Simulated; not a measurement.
# GaN (P6_3mc): O_N, q = −1, part 2 of 2

Aim: the structure, spin and electronic states of O_N in GaN (P6_3mc) with charge −1. The model is a cell of 72 host atoms with 1 N taken out and 1 O put in.

Plane-wave PAW DFT, r2SCAN; relaxation and single points of a defect supercell at fixed charge in a uniform background.

So far: Starting point; Relaxing the atoms, r2SCAN.

## Step 2: Relaxing the atoms, r2SCAN (continued)

Level of this step: plane-wave PAW DFT, r2SCAN; relaxation of all atoms of a defect supercell at fixed charge in a uniform background; PAW set soft_1.

Relaxation path:

| step | energy less that of the first step (eV) | largest force component (eV/Å) |
| --- | --- | --- |
| 1 | 0.0000 | 1.8055 |
| 2 | -1.4464 | 0.9001 |
| 3 | -1.9859 | 0.0554 |
| 4 | -1.9869 | 0.0456 |
| 5 | -1.9875 | 0.0234 |
| 6 | -1.9876 | 0.0136 |

The atoms that moved most (Å, from the sites as typed, ahead of the random displacement, the mean shift of all atoms taken out):

| atom | dx | dy | dz | length |
| --- | --- | --- | --- | --- |
| Ga33 | -0.002 | -0.007 | -0.089 | 0.090 |
| O35 | 0.004 | -0.021 | -0.055 | 0.059 |
| Ga26 | 0.002 | -0.045 | 0.023 | 0.051 |
| Ga34 | -0.031 | 0.021 | 0.027 | 0.047 |
| Ga58 | 0.029 | 0.017 | 0.029 | 0.045 |
| N40 | -0.012 | 0.005 | 0.025 | 0.028 |
| N64 | 0.007 | 0.002 | 0.023 | 0.024 |
| N28 | 0.002 | -0.014 | -0.018 | 0.023 |

The largest force component ends at 0.0136 eV/Å, within the tolerance of 0.02 eV/Å. The energy fell by 1.99 eV, counted from the randomly displaced start.

Neighbours of O35 at the end:

| atom | distance (Å) |
| --- | --- |
| Ga33 | 1.988 |
| Ga26 | 1.995 |
| Ga58 | 2.013 |
| Ga34 | 2.023 |
| N28 | 3.143 |
| N60 | 3.156 |
| N36 | 3.162 |
| N3 | 3.168 |
| N27 | 3.169 |
| N59 | 3.183 |
| N11 | 3.194 |
| N67 | 3.199 |
| N43 | 3.212 |

## Step 3: Single point on the relaxed structure

The relaxed structure is kept and the sampling changed to a 2×2×2 shifted mesh. This run also reports how far each state near the gap is spread, and the spin density at the nuclei.

The sampling is now a 2×2×2 shifted mesh.

Input file qm1_M2.point/input.yaml:

```yaml
crystal:
  checkpoint: "../qm1_M2.relax.run"
  host: checkpoint
total_charge: -1
basis:
  ecutwfc: 500
  xc_grid: 2
hamiltonian:
  xc: r2scan
  pseudopotentials: { kind: paw, paw: { folder: soft_1 } }
kpoints:
  mp_grid: { grid: [2, 2, 2], shift: [0.5, 0.5, 0.5] }
magnetization:
  spin_polarized: true
  initial_magnetization: 2
  spin_locking: { lock_magnetization: hard }
scf:
  occupations: { method: fermi_dirac, width: 0.01 }
  max_iter: 100
output:
  forces: true
  eigenvalues: true
  charged_corrections:
    epsilon: [5.83, 5.83, 6.02]
    static_epsilon: [10.1, 10.1, 11.19]
    defect_position: [0.555556, 0.444444, 0.437947]
  eigenstates: { localisation: true }
  populations: true
  efg: {}
checkpoint:
  read: "../qm1_M2.relax.run"
  write: "../qm1_M2.point.run"
  compress: false
  write_wavefunctions: false
  write_every: 100000
```

Launch:

```
$ dft run input.yaml --threads 8 --pin off --max-ram 15073MiB --backend cpu --events-out ev --progress --plain --runs-dir out
```

Numbers of over 12 decimals in the logs are rounded to 6 here.

Output:

```text
[...]
crystal.checkpoint: the structure is that of <dir>, a `relax` run, at its step 6: its result, under r2scan at a charge of -1 e; 72 atoms read, 0 with a starting moment; crystal.structure_sha256 for this input is
[...]
Crystal: 72 atoms, lattice volume = 818.845 Å³
Basis set: ecut = 500 eV, 20899 PW (Γ), exchange–correlation on 144×144×160 points (8 copies of the dense FFT grid, shifted against one another)
Bands: 398, of which v1, the nominal top of the filled ones, is band 325 counted from 1 (324 counted from 0)
Symmetry: 1 space group operations
[...]
k-points: 4 of 8 (time reversal used)
[...]
Stability of the state it starts from, as read at its close in the collinear treatment: not read, because the mixer in use, unlike msr1, does not test its closes by its own steps (another_mixer); its run was given moments
Starting moments: Σ|m| = 2 μB on 72 of 72 sites; this step starts from the density that it was given
[...]
SCF iter  11: F=-150517.999221 eV  HF=-150517.999221 eV  |F-HF|=1.08e-9  |Δ(HF+E_count)|=   1.02e-8  Δρ=7.42e-7 (↑7.36e-7 ↓7.42e-7)  dr2=9.71e-9  dr2_τ=8.78e-11  dr2_m=4.35e-10  M=2.000 μB ∫|m|=2.157 μB  ethr=1.01e-11  ⟨swp⟩=3.0  Hψ=6801  notcnv=0
SCF 1 converged in 11 iterations: F = -150517.999221 eV  dr2 = 9.71e-9
[...]
this state was not tested for a lower state beside it, because the mixer in use, unlike msr1, does not test its closes by its own steps (another_mixer; see scf.mixing.algorithm and scf.lower_state_search)
SCF converged after 11 iterations
Magnetization: 2.0000 μB (326.0000 up, 324.0000 down)
Absolute magnetization: 2.0827 μB (∫|ρ↑−ρ↓|, with the PAW one-centre terms)
[...]
Per-site moments (μB) at R_I (Å): [(0.00245067, 0.802041), (0.00213806, 0.803074), (0.034176, 0.798391), [... 69 left out ...]
Free energy (F): -150517.999221 eV
[...]
Internal energy: -150517.999221 eV  (E = F + TS)
E sigma→0 (E₀):  -150517.999221 eV
Fermi energy:    13.100841 (↑ 13.820015, ↓ 10.964578) eV
[...]
--- Forces (eV/Å), atoms counted from 1 ---
  atom   1  Ga    -0.02541802     0.01946203    -0.00048804
  atom   2  Ga     0.02612862     0.02336193     0.00589004
  atom   3  N     -0.02967958    -0.04890513     0.00351267
  [... 7 atoms left out ...]
  atom  11  N      0.01367583     0.01512715     0.02208913
  [... 14 atoms left out ...]
  atom  26  Ga    -0.04093393    -0.01194823     0.04744523
  atom  27  N      0.01516148    -0.02013857    -0.02373135
  [... 5 atoms left out ...]
  atom  33  Ga     0.02583515     0.06495671    -0.00985077
  atom  34  Ga     0.01184048    -0.02855256     0.01593053
  atom  35  O     -0.03121207     0.04200757    -0.04428959
  [... 22 atoms left out ...]
  atom  58  Ga     0.00214539     0.03689288    -0.05214260
  atom  59  N      0.00325578    -0.01720957     0.05200971
  [... 7 atoms left out ...]
  atom  67  N      0.01666778     0.05676698     0.03838305
  [... 5 atoms left out ...]
  max |Σ_I F_I| component: 5.99e-3 eV/Å
--- PAW observables at the nuclei: V_zz in 10²¹ V/m², potentials from the cell's mean, atoms counted from 1 ---
  [... 4 lines on atoms farther from the defect left out ...]
  atom   3  N  V_zz =    +0.156153   η = 0.1724   by run symmetry: allowed
            electrostatic potential = -518.002419 V   contact ρ = 1412.943110 e/Å³   contact ρ_s (e/Å³): all electrons +1.015430, valence +1.010769
  [... 14 lines on atoms farther from the defect left out ...]
  atom  11  N  V_zz =    -0.186697   η = 0.9650   by run symmetry: allowed
[...]
atom  26  Ga V_zz =    +7.130782   η = 0.0993   by run symmetry: allowed
[...]
atom  27  N  V_zz =    +0.114835   η = 0.3952   by run symmetry: allowed
[...]
atom  33  Ga V_zz =    +8.178815   η = 0.0471   by run symmetry: allowed
[...]
atom  34  Ga V_zz =    +7.261617   η = 0.0676   by run symmetry: allowed
[...]
atom  35  O  V_zz =    +0.425066   η = 0.6869   by run symmetry: allowed
[...]
atom  58  Ga V_zz =    +7.157469   η = 0.0316   by run symmetry: allowed
[...]
atom  59  N  V_zz =    -0.116916   η = 0.9772   by run symmetry: allowed
[...]
atom  67  N  V_zz =    +0.152451   η = 0.2511   by run symmetry: allowed
[...]
F Makov-Payne    = n/a  (the rows are of the electrons' constant alone; dft place-levels tells what screens the charge)
[...]
--- Band table (eV; the first three rows and the last of 8) ---
[...]
[... further k-points left out ...]
--- Löwdin populations: 72 sites ---
  site symbol       q [e]    m [muB]
     0     Ga     12.1704     0.0139
     1     Ga     12.1697     0.0130
     2      N      5.8258     0.0389
  [... 7 atoms left out ...]
    10      N      5.8238     0.0363
  [... 14 atoms left out ...]
    25     Ga     12.1825     0.1074
    26      N      5.8252     0.0345
  [... 5 atoms left out ...]
    32     Ga     12.1670     0.0891
    33     Ga     12.1951     0.1221
    34      O      6.6964     0.0970
  [... 22 atoms left out ...]
    57     Ga     12.1923     0.1213
    58      N      5.8242     0.0349
  [... 7 atoms left out ...]
    66      N      5.8251     0.0410
  [... 5 atoms left out ...]
  spilling = 0.001770 (of n_electrons = 650.000000)
```

Run time: 4.3 min. Hardware: 8 threads of Arm Neoverse V1, shared host; peak memory 9.9 GiB.

Under r2SCAN at a 2×2×2 shifted mesh the largest force component on this structure is 0.07 eV/Å.

States next to the filling edge at the first k-point, on the run's own zero (eigenstates.tsv). The participation number counts the atoms that a state is spread over, of 72; bands count from 0.

| spin | band | energy (eV) | occupation | participation | largest share on | share |
| --- | --- | --- | --- | --- | --- | --- |
| down | 318 | 8.806 | 1.00 | 37.4 | N39 | 0.06 |
| down | 319 | 8.851 | 1.00 | 41.2 | N31 | 0.04 |
| down | 320 | 8.877 | 1.00 | 46.1 | N39 | 0.04 |
| down | 321 | 8.907 | 1.00 | 41.2 | N12 | 0.04 |
| down | 322 | 9.118 | 1.00 | 46.0 | N51 | 0.03 |
| down | 323 | 9.167 | 1.00 | 45.6 | N23 | 0.03 |
| down | 324 | 13.173 | 0.00 | 55.5 | O35 | 0.05 |
| down | 325 | 13.832 | 0.00 | 44.4 | O35 | 0.07 |
| down | 326 | 14.109 | 0.00 | 60.4 | N59 | 0.03 |
| down | 327 | 14.247 | 0.00 | 55.7 | N39 | 0.04 |
| down | 328 | 14.413 | 0.00 | 69.0 | Ga49 | 0.02 |
| up | 320 | 8.829 | 1.00 | 46.1 | N39 | 0.04 |
| up | 321 | 8.867 | 1.00 | 40.6 | N12 | 0.04 |
| up | 322 | 9.075 | 1.00 | 45.7 | N51 | 0.03 |
| up | 323 | 9.123 | 1.00 | 45.1 | N23 | 0.03 |
| up | 324 | 12.958 | 1.00 | 38.4 | O35 | 0.08 |
| up | 325 | 13.617 | 1.00 | 50.3 | O35 | 0.06 |
| up | 326 | 14.024 | 0.00 | 60.2 | N59 | 0.03 |
| up | 327 | 14.143 | 0.00 | 55.1 | N39 | 0.04 |
| up | 328 | 14.331 | 0.00 | 69.1 | Ga26 | 0.02 |
| up | 329 | 14.369 | 0.00 | 64.8 | Ga18 | 0.02 |
| up | 330 | 14.619 | 0.00 | 60.3 | N71 | 0.03 |

Under r2SCAN at the first k-point of a 2×2×2 shifted mesh, the highest filled state is spin up, spread over 50 of 72 atoms, and the lowest empty one, 0.44 eV below it, is spin down, spread over 56 of 72 atoms.

Löwdin populations of the atoms near the centre, and their excess over far atoms of the same element, which can also hold differences between inequivalent host sites (the log counts sites from 0):

| atom | distance from the centre (Å) | electrons | excess |
| --- | --- | --- | --- |
| O35 | 0.06 | 6.696 | - |
| Ga58 | 1.99 | 12.192 | 0.022 |
| Ga26 | 1.99 | 12.182 | 0.012 |
| Ga34 | 1.99 | 12.195 | 0.025 |
| Ga33 | 2.04 | 12.167 | -0.003 |
| N67 | 3.18 | 5.825 | -0.004 |
| N3 | 3.18 | 5.826 | -0.003 |
| N59 | 3.18 | 5.824 | -0.004 |

The largest moments in the atoms' spheres: O35 0.06, N64 0.04, N40 0.04, N32 0.04, N67 0.04, N43 0.04 μB.

Contact couplings A = (2/3) μ0 ge μB gN μN ρs / (2S h), for each element's most abundant magnetic isotope:

| atom | isotope | distance from the centre (Å) | contact spin density (e/Å³) | A (MHz) |
| --- | --- | --- | --- | --- |
| Ga58 | 69Ga | 1.99 | 5.37 | 428.3 |
| Ga34 | 69Ga | 1.99 | 5.16 | 411.4 |
| Ga26 | 69Ga | 1.99 | 4.57 | 364.3 |
| O35 | 17O | 0.06 | 6.74 | -302.8 |
| Ga33 | 69Ga | 2.04 | 3.71 | 295.9 |
| Ga18 | 69Ga | 4.90 | 1.55 | 123.9 |
| Ga17 | 69Ga | 5.85 | 1.21 | 96.2 |
| Ga22 | 69Ga | 6.65 | 1.04 | 82.7 |
| Ga5 | 69Ga | 4.54 | 0.974 | 77.7 |
| Ga69 | 69Ga | 4.55 | 0.955 | 76.1 |

From the caveats of place-levels on the r2SCAN run of this state at a 2×2×2 shifted mesh, each cut to its opening words:

- charge −1 (2 μB): it parts from the run at its places by a charge that spreads by about 2.4 Å along one vector (1.4 Å or more is wide), by its potential at epsilon [5.83, 5.83, [...]
- charge −1 (2 μB): its alignment with the host at atomic sites is doubtful: the mean over the far sites moves by -0.0534 eV from their farther parts to their nearer, more than [...]
- charge −1 (2 μB): its moments are held at its close (magnetization.spin_locking), by a field of 0.524 eV a Bohr magneton, and its energy and levels are of the state that this [...]
- charge −1 (2 μB): flagged: stability check not made

## Step 4: Summary of results

```json
{"charge": "−1", "total moment": "2.00 μB, locked in the input", "energy over the lowest state of this charge, uncorrected": "0.78 eV", "energy gained in the first finished relaxation of this state as set up": "1.99 eV, from the randomly displaced start", "largest displacement from the ideal sites": "0.09 Å", "neighbours of O35": "Ga 1.99, Ga 1.99, Ga 2.01, Ga 2.02, N 3.14, N 3.16, N 3.16, N 3.17, N 3.17, N 3.18, N 3.19, N 3.20, N 3.21 Å", "move of O35 off its site": "0.06 Å", "highest filled state at the first k-point": "spin up, spread over 50 of 72 atoms", "lowest empty state at the first k-point": "0.44 eV below it, spin down, spread over 56 of 72 atoms"}
```

What this shows: At charge −1 the cell relaxes by 1.99 eV from its start (a figure that depends in part on that start) in its first finished relaxation; after the last one (r2SCAN) atoms stand up to 0.09 Å from the ideal sites; at the first k-point the highest filled state is spread over 50 of 72 atoms and the lowest empty one lies 0.44 eV below it. place-levels (r2SCAN) holds charge −1 at 0 μB (lowest) and 2 μB (0.80 eV over the lowest), and puts (0/−1) at 2.38 eV (with band filling) (no change of the lowest state) above the valence top, with a gap of 2.35 eV. Another run of this charge, with another spin or start, lies 0.78 eV lower under r2SCAN at a 2×2×2 shifted mesh, so this is not the ground state. The energy fell by 1.988 eV from the randomly displaced start; against the sites as typed, Ga33 ends farthest off, by 0.09 Å, once the mean shift is taken out. Under r2SCAN the spin or a carrier reads as spread out; as far as it is, those hyperfine couplings shrink as the cell grows and aren't those of a centre alone. What this leaves open: r2SCAN makes the gap too small and tends to spread out bound carriers.

[Logs are printed without paths, hosts, clocks, repeated set-up lines and the standing remarks that a program may print on its own settings, such as how far it seeks lower states.]

[Hosts, paths, dates, database ids (printed as entryN), source tags and the programs' standing remarks are cut or masked in the printed files.]

[A defect's name tells the site on which it was built; relaxed atoms can leave that site.]

[For some hosts the program warned that the k-mesh of the response run may be too coarse for force constants and the static dielectric constant; such warnings are not shown here.]
